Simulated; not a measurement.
# CeN (Fm-3m): from the cell to its phonons, part 2 of 2

The cell of CeN (Fm-3m) is at rest. What are its phonons? After the zone centre comes a 4×4×4 q mesh on a 16×16×16 k mesh.

DFT PBEsol+U, scalar-relativistic, plane waves, PAW.

So far. Step 2 (Zone-centre response): Before it was imposed, the acoustic sum rule was missed by 3.1e-4 eV/Å². Small misses are needed for a sound result but don't prove that mesh and cutoff are converged. The lowest optical mode is imaginary, 144.8i cm⁻¹, so the energy falls along it.

The database entry behind the starting cell differs from later determinations by our own check (0.1 to 0.3 % short, probably kX units), so it need not match the best structure at ambient conditions.

In doubt: a part-filled 4f shell, where there is one, can sit in one of many states, so energies may not be the lowest and differences between runs may mislead; derivatives with an open 4f shell can jump between states, which bears on forces and vibrations.

## (3) The dispersion

Stability and thermal properties need the whole zone. Linear response on a 4×4×4 q mesh gives force constants as far as a supercell of that size would.

input.yaml reads:

```yaml
crystal:
  lattice:
    - [0.0, 2.5914317827, 2.5914317827]
    - [2.5914317827, 0.0, 2.5914317827]
    - [2.5914317827, 2.5914317827, 0.0]
  atoms:
    - { symbol: Ce, position: [0.0, 0.0, 0.0], spin: 1.02 }
    - { symbol: "N", position: [0.5, 0.5, 0.5] }
kpoints:
  mp_grid: { grid: [16, 16, 16] }
hamiltonian:
  xc: pbesol
  hubbard: { sites: [{ species: Ce, l: f, u_eff: 5.0 }] }
scf:
  occupations: { method: gaussian, width: 0.15 }
  convergence: { dr2_threshold: 1.0e-10 }
output:
  eigenvalues: true
  populations: true
magnetization:
  spin_polarized: true
phonons:
  method: dfpt
  qmesh: [4, 4, 4]
  temperatures: { t_max: 1000, t_step: 50 }
  qpath:
    path:
      - [[0.0, 0.0, 0.0], [0.5, 0.0, 0.5], [0.625, 0.25, 0.625]]
      - [[0.375, 0.375, 0.75], [0.0, 0.0, 0.0], [0.5, 0.5, 0.5], [0.5, 0.25, 0.75], [0.5, 0.0, 0.5]]
    npoints: 10
```

Run with:

```bash
dft run input.yaml --threads 4 --pin off --max-ram 14336MiB --backend cpu --events-out ev --progress --plain --runs-dir out
```

Numbers of over 12 decimals in the logs are rounded to 6 here.

The program printed:

```text
[...]
Crystal: 2 atoms, lattice volume = 34.806 Å³
Basis set: ecut = 420 eV, 701 PW (Γ), exchange–correlation on 50×50×50 points (8 copies of the dense FFT grid, shifted against one another)
Bands: 22, of which v1, the nominal top of the filled ones, is band 9 counted from 1 (8 counted from 0)
Symmetry: 48 space group operations
[...]
k-points: 145 of 4096
[...]
SCF 1 converged in 9 iterations: F = -6865.084144 eV  dr2 = 2.14e-12
[...]
Bands: 19, of which v1, the nominal top of the filled ones, is band 9 counted from 1 (8 counted from 0)
k-points: 349 of 4096 (irreducible under 8 space group operations, time reversal used)
[...]
SCF iter   2: F=-6865.084144 eV  HF=-6865.084144 eV  |F-HF|=1.64e-11  |Δ(HF+E_count)|=  9.67e-10  Δρ=3.17e-7 (↑3.17e-7 ↓9.51e-8)  dr2=4.55e-11  dr2_m=1.03e-11  M=1.003 μB ∫|m|=1.099 μB  ethr=1.00e-12  ⟨swp⟩=9.4  Hψ=61740  notcnv=0
SCF 2 converged in 2 iterations: F = -6865.084144 eV  dr2 = 4.55e-11
Bands: 14, of which v1, the nominal top of the filled ones, is band 9 counted from 1 (8 counted from 0)
[...]
SCF iter   3: F=-6865.084144 eV  HF=-6865.084144 eV  |F-HF|=3.82e-11  |Δ(HF+E_count)|=  5.82e-11  Δρ=3.03e-7 (↑3.03e-7 ↓7.06e-8)  dr2=5.68e-11  dr2_m=6.12e-12  M=1.003 μB ∫|m|=1.099 μB  ethr=1.00e-12  ⟨swp⟩=1.0  Hψ=9972  notcnv=0
SCF 3, on 14 bands, converged in 3 iterations: F = -6865.084144 eV; the run's SCF on all bands comes behind
[...]
SCF iter   2: F=-6865.084144 eV  HF=-6865.084144 eV  |F-HF|=7.28e-12  |Δ(HF+E_count)|=   2.91e-8  Δρ=2.08e-7 (↑2.08e-7 ↓4.49e-8)  dr2=1.73e-11  dr2_m=4.08e-12  M=1.003 μB ∫|m|=1.099 μB  ethr=1.00e-12  ⟨swp⟩=6.1  Hψ=17980  notcnv=0
SCF 4 converged in 2 iterations: F = -6865.084144 eV  dr2 = 1.73e-11
phonons: the bands overlap, so this run is a metal and interpolates without the dipole-dipole term. If the crystal is really an insulator or semiconductor, its LO-TO splitting is missing
[...]
NSCF: frozen V_eff on 145 k-points
[...]
DFPT response loops at q = (0, 0, 0.25) (fractional): preconditioner auto → Kerker (q_TF=auto, 2.421 Å⁻¹) (partly filled bands, converged f_vac=0.004); β = 1.00, the filter's whole step (`scf.mixing.beta` (0.30) is not read by the response loops under this deck's `scf.mixing.preconditioner`; to damp them name `kerker` or `kerker_dos`, under which they read `scf.mixing.beta`, and type it under 1.00, their step now; both keys bind the ground state too); Anderson in place of MSR1
[...]
SCF converged after 2 iterations
Magnetization: 1.0027 μB (9.0014 up, 7.9986 down)
Absolute magnetization: 1.0819 μB (∫|ρ↑−ρ↓|, with the PAW one-centre terms)
[...]
Per-site moments (μB) at R_I (Å): [(0.927979, 1.068966), (-0.033792, 1.068966)]
Free energy (F): -6865.084144 eV
[...]
Internal energy: -6865.082931 eV  (E = F + TS)
E sigma→0 (E₀):  -6865.083537 eV
Entropy (-TS):   -0.001214 eV (-0.607 meV/atom)
Fermi energy:    12.864573 eV
[...]
--- Band table (eV; the first three rows and the last of 698) ---
  k-point 0 ↑: bands = [... 5 lower, 11.8512, 12.5656, 12.5656, 12.5656, 15.4563, 15.4563, 15.4563, 16.6119, ... 6 higher]
  k-point 1 ↑: bands = [... 5 lower, 11.8549, 12.3765, 12.4509, 12.4509, 15.4929, 15.5360, 15.5360, 16.8215, ... 6 higher]
  k-point 2 ↑: bands = [... 5 lower, 11.7846, 12.0003, 12.1552, 12.1552, 15.5913, 15.7628, 15.7628, 17.3555, ... 6 higher]
  k-point 348 ↓: bands = [... 5 lower, 10.8735, 12.3460, 12.3460, 15.9756, 15.9756, 17.9049, 17.9049, 17.9996, ... 6 higher]
Occupation matrices written to <dir>
[...]
ASR residual: 3.118e-4 → 0.000e0 eV/Å²; symmetrization residual: 5.353e-7 eV/Å²
  ASR residual per site (eV/Å²): 2.25e-5 3.12e-4
  Γ frequencies (cm⁻¹): -144.80 -144.80 -144.80 0.00 0.00 0.00
--- Phonons (arbitrary-q DFPT): 8 irreducible q on the 4×4×4 mesh ---
  q = [0.0000, 0.0000, 0.0000] (star 1, of the zone-centre solve; hermiticity 1.09e-6, symmetrization 6.01e-13): -144.80 -144.80 -144.80 -0.00 0.00 0.00
  q = [0.0000, 0.0000, 0.2500] (star 8, 2 solved perturbations in 2176 linear systems a pass and spin channel, the states on 816 of 4096 k-point pairs; hermiticity 2.13e-10, symmetrization 3.14e-13): 66.39 66.39 146.93 219.54 219.54 444.03
[...]
sum rule: each row above includes the acoustic sum rule's correction from the zone centre's row sums; it moved no ω² by more than (2.46 cm⁻¹)²
  mesh force constants: q→R imaginary residual 1.91e-18; ASR residual 3.118e-4 → 0.000e0 eV/Å²; symmetrization residual 1.066e-14 eV/Å²
  interpolated dispersion: 62 rows × 6 modes
  density of states and harmonic sums: on the 24×24×24 q-mesh, interpolated from the force constants of a 4×4×4 supercell (no non-analytic term)
  largest difference from the sums on the solved wave vectors: F 1.47e-2 eV, S 2.05e-5 and C_V 5.90e-6 eV/K
  zero-point energy: 0.076585 eV/cell   skipped modes (ω ≤ 0): 31, of them read as no rigid motion or as one in doubt: 28 (2.640e-2 modes/cell left out, lowest -144.80 cm⁻¹)   left out of the sums: 4.44e-3 of the cell's modes: C_V's classical limit lies that fraction below 3 k_B per atom; for a crystal, a wire or a layer, F and S can be off by more, and a phonons.interpolated_qmesh denser along its periods is the remedy for the sampling
--- Löwdin populations: 2 sites ---
  site symbol       q [e]    m [muB]
     0     Ce     11.3451     1.0400
     1      N      5.6229    -0.0391
  spilling = 0.001882 (of n_electrons = 17.000000)
```

It took 27 min on 4 threads of Arm Neoverse V1, shared host; peak memory 10 GiB; 1.5 h of CPU time.

Numbers from this step:

- lowest frequency on the path: -144.8 cm⁻¹
- highest frequency on the path or at a solved wavevector: 485.5 cm⁻¹
- lowest mode on the q mesh (acoustic modes at Γ apart): -144.8 cm⁻¹

Frequencies (cm⁻¹) solved at each irreducible wavevector; negative means imaginary. Frequencies by wavevector, by row:

```
q in reciprocal lattice units  star  mode 1  mode 2  mode 3  mode 4  mode 5  mode 6
                        0 0 0     1  -144.8  -144.8  -144.8       0       0       0
                     0 0 0.25     8    66.4    66.4   146.9   219.5   219.5     444
                     0 0 -0.5     4      92      92   214.6   296.5   296.5   470.7
                  0 0.25 0.25     6    77.1    77.1   136.1   157.5   157.5   405.9
                  0 0.25 -0.5    24   102.3   123.2   175.8   240.7   273.2   383.5
                 0 0.25 -0.25    12    91.8   118.2   178.4   239.4   284.1   435.4
                  0 -0.5 -0.5     3    98.5    98.5   135.4   160.2   160.2   259.4
              0.25 -0.5 -0.25     6   138.7   138.7   142.7   248.3   248.3     341
```

Interpolated from a 4×4×4 q mesh. The phonon branches at the labelled points (cm⁻¹):

```
    point  branch 1  branch 2  branch 3  branch 4  branch 5  branch 6
        Γ      -145      -145      -145         0         0         0
  halfway        77        77       136       158       158       406
        X        98        98       135       160       160       259
  halfway       108       129       140       186       230       259
        U       111       142       159       240       255       334
jump to K       111       142       159       240       255       334
  halfway        74        97       158       225       254       446
        Γ      -145      -145      -145         0         0         0
  halfway        66        66       147       220       220       444
        L        92        92       215       296       296       471
  halfway       104       120       190       273       276       412
        W       139       139       143       248       248       341
  halfway       121       130       142       210       258       266
        X        98        98       135       160       160       259
```

The phonon branches as a text plot (rows in cm⁻¹):

```
    472 |                                    *******
    446 |                      **           *       *
    420 |                    **  *                   **
    394 |    ****           *              *           *
    367 |        *         *                            *
    341 |                 *       **                     ***
    315 |   *     **     *                *                 *
    289 |                   ****               ********      *
    262 |           ********    *            **       **** ******
    236 |              * ** *****   *                     *** *
    210 |  *            *        *          *  *******       **
    183 |             **   *****         * *  *       **       *
    157 |    **********  **     * **        **          **      *
    131 |    ***    ***********  *         *          ***********
    105 |   *     *************** **      *      ********     ***
     78 |  * *****             ***  *       *****
     52 | ***                    *** *   * *
     26 | *                          *  * *
      0 |*                           ***
    -27 |                           *
    -53 | **                        *
    -79 |                               **
   -105 |
   -132 |**                          ****
         Γ           X  U|K            Γ         L        W     X
```

The phonon density of states has structure finer than the step of the table below, so its rows give means over 25 cm⁻¹, whole bins alone (the curve runs from -148 to 488 cm⁻¹). Peaks (cm⁻¹: height): 102.5: 0.0420, 177.5: 0.0253, 257.5: 0.0306, 442.5: 0.00806.

Tetrahedra on a 24×24×24 mesh, mean over bins of 5 cm-1. Interpolated from a 4×4×4 q mesh. Table of phonon density of states by wavenumber; means over each step:

wavenumber (cm⁻¹), phonon density of states (1/cm⁻¹/cell) and a bar:
```
     -125     0.0001 
     -100     0.0002 
      -75     0.0002 
      -50     0.0002 
      -25     0.0002 
        0     0.0003 
       25     0.0008 #
       50     0.0037 ###
       75     0.0134 ##########
      100     0.0389 ##############################
      125     0.0258 ####################
      150     0.0170 #############
      175     0.0230 ##################
      200     0.0144 ###########
      225     0.0126 ##########
      250     0.0240 ##################
      275     0.0225 #################
      300     0.0064 #####
      325     0.0026 ##
      350     0.0043 ###
      375     0.0052 ####
      400     0.0066 #####
      425     0.0078 ######
      450     0.0069 #####
      475     0.0028 ##
```

Phonopy on the run's constants, 19x19x19 mesh, Gaussian sigma 4.7 cm-1. Interpolated from a 4×4×4 q mesh. The partial phonon density of states by wavenumber; read off at these points; values in 1/cm⁻¹/cell:

```
wavenumber (cm⁻¹)       Ce        N
           -140.0        0   3.5e-5
           -120.0   1.7e-5   1.5e-4
           -100.0   5.0e-5   2.0e-4
            -80.0   1.8e-4   4.3e-4
            -60.0   1.7e-5   4.0e-5
            -40.0   5.5e-5   3.1e-5
            -20.0   3.1e-4   5.3e-5
              0.0   4.1e-5   2.4e-7
             20.0   6.7e-4   7.6e-5
             40.0  0.00204   1.8e-4
             60.0  0.00572   1.1e-4
             80.0   0.0163   7.5e-4
            100.0   0.0394  0.00124
            104.4   0.0398  0.00184
            120.0   0.0265   9.8e-4
            140.0   0.0155  0.00334
            160.0   0.0155  0.00376
            175.5   0.0177  0.00658
            180.0   0.0165  0.00727
            200.0  0.00641  0.00881
            220.0   5.1e-4   0.0104
            240.0   4.9e-4   0.0177
            260.0  0.00156   0.0260
            263.3  0.00136   0.0261
            280.0   4.9e-4   0.0221
            300.0   1.5e-4  0.00500
            320.0   8.5e-5  0.00207
            340.0   8.3e-5  0.00383
            360.0   7.9e-5  0.00423
            380.0   1.0e-4  0.00496
            400.0   1.7e-4  0.00655
            420.0   1.8e-4  0.00698
            426.4   2.0e-4  0.00816
            440.0   2.0e-4  0.00745
            460.0   1.2e-4  0.00508
            480.0   5.2e-5  0.00180
            500.0        0   4.0e-6
```

Second derivatives of the energy by pair, one row for each kind of neighbour of each atom listed. Each entry sums the pair over the periodic images of the supercell that the q mesh stands for, and in a polar crystal it holds the long-range dipole part too. Force constants by pair, by row:

```
atom  neighbour  distance (Å)  third of the trace (eV/Å²)  along the pair's line (eV/Å²)
 Ce1     itself             0                       9.491                              –
 Ce1          N         2.591                     -0.4306                         0.3971
 Ce1         Ce         3.665                     -0.5641                         -2.686
 Ce1          N         4.488                      0.0313                         0.3818
 Ce1         Ce         5.183                     -0.2752                        -0.9815
 Ce1          N         5.795                      0.0907                         0.3587
 Ce1         Ce         6.348                     -0.0288                        -0.1408
 Ce1         Ce          7.33                     -0.0434                        -0.2203
  N2     itself             0                       4.618                              –
  N2         Ce         2.591                     -0.4306                         0.3971
  N2          N         3.665                     -0.0444                        -0.8594
  N2         Ce         4.488                      0.0313                         0.3818
  N2          N         5.183                      -0.476                         -1.213
  N2         Ce         5.795                      0.0907                         0.3587
  N2          N         6.348                     -0.0272                        -0.1374
  N2          N          7.33                     -0.0939                        -0.2917
```

Symmetry leaves 8 wavevectors to solve. The lowest mode among them, the acoustic zeros apart, lies at Γ and is imaginary, 144.8i cm⁻¹, so the energy falls along it.

## (4) Summary of results

```
space group (within 0.01 Å)                             : Fm-3m
volume per atom                                         : 17.4 Å³
electronic character                                    : no gap on this mesh
highest optical mode at the zone centre (no LO-TO term) : -145 cm⁻¹
lowest optical zone-centre mode                         : -145 cm⁻¹
lowest mode on the q mesh (acoustic modes at Γ apart)   : -145 cm⁻¹
highest frequency on the path or at a solved wavevector : 486 cm⁻¹
imaginary modes on the 4×4×4 q mesh                     : yes
net magnetic moment of the cell as run                  : 1.00 μB
```

In words: Modes are clearly imaginary (beyond 10i cm⁻¹) at 1 of the 8 irreducible wavevectors, most at Γ (144.8i cm⁻¹), so this structure is not a minimum of the energy. The optical modes at Γ form one degenerate level at -145 cm⁻¹ (negative means imaginary). The ferromagnetic order comes from parallel starting moments and need not be the ground state. The magnetic start carried on was not the lowest tried: another (antiferromagnetic, q = (0.5, 0.5, 0)) ended 2.9 meV/atom lower in single points. With no gap, or one that is small against the smearing, the frequencies hang on the k mesh and the smearing, most of all near Kohn anomalies. Spin-orbit coupling is left out, which can matter for the heavy elements here. These are harmonic frequencies at zero temperature: anharmonic shifts, linewidths and thermal expansion are left out.

[Logs are printed without paths, hosts, clocks, repeated set-up lines and the standing remarks that a program may print on its own settings, such as how far it seeks lower states.]

[Hosts, paths, dates, database ids (printed as entryN), source tags and the programs' standing remarks are cut or masked in the printed files.]
